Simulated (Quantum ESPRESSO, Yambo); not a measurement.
Two runs on KF (Carobbiite).

Symmetry: Fm-3m, No. 225, cubic system. Conventional cell: a = 5.344 Å, b = 5.344 Å, c = 5.344 Å, α = 90.00°, β = 90.00°, γ = 90.00°. Nearest to K lie 6 F at 2.67 Å. F has 6 K at 2.67 Å nearest. Farther neighbours and most contacts between anions are not listed.

```xyz
2
Lattice="0.0000 2.6719 2.6719 2.6719 0.0000 2.6719 2.6719 2.6719 0.0000" Properties=species:S:1:pos:R:3 pbc="T T T"
K     0.0000    0.0000    0.0000
F     2.6719    2.6719    2.6719
```

The cell and positions come from the Crystallography Open Database and are kept as given unless a step says otherwise.

The first (Yambo, G0W0 on PBE, norm-conserving files, 4×4×4 mesh, 64 bands, screening to 129.3 eV, Godby-Needs plasmon pole) moved the gap on the mesh from 6.20 eV to 9.51 eV.

Q: What gap does the second give (Yambo, evGW on PBE, norm-conserving files, 4×4×4 mesh, 64 bands, screening to 129.3 eV, Godby-Needs plasmon pole, carried to self-consistency)?

11.19 eV, that is +1.68 eV from the first. Updating W too weakens the screening and widens the gap further.

The 4×4×4 mesh is coarse for this cell, which bears on the long-range parts of exchange and screening.

Measured cost of this study's runs, whether or not they are used above (PBE, KF, 2 atoms, cutoff 72 Ry), all on 4 MPI ranks of Arm Neoverse V2, shared host:

| program | run | k-mesh | bands | runs | wall time |
| --- | --- | --- | --- | --- | --- |
| Quantum ESPRESSO's pw.x | SCF | 6×6×6 | – | 1 | 3 s |
| Quantum ESPRESSO's pw.x | states at fixed density | 4×4×4 | 64 | 1 | 2.8 s |

Each time is that of one step. Some steps read the files of earlier runs, which need not all be listed here.

[Paths, hosts, dates, memory and timing lines, banners, echoed tables and standing remarks are left out of the program output.]

[Logs are printed without paths, hosts, clocks, repeated set-up lines and the standing remarks that a program may print on its own settings, such as how far it seeks lower states.]

[Runs of the session that timed out or met a known fault of the program may be left out.]

[Hosts, paths, dates, database ids (printed as entryN), source tags and the programs' standing remarks are cut or masked in the printed files.]

[This study's Quantum ESPRESSO runs used version 7.5.]
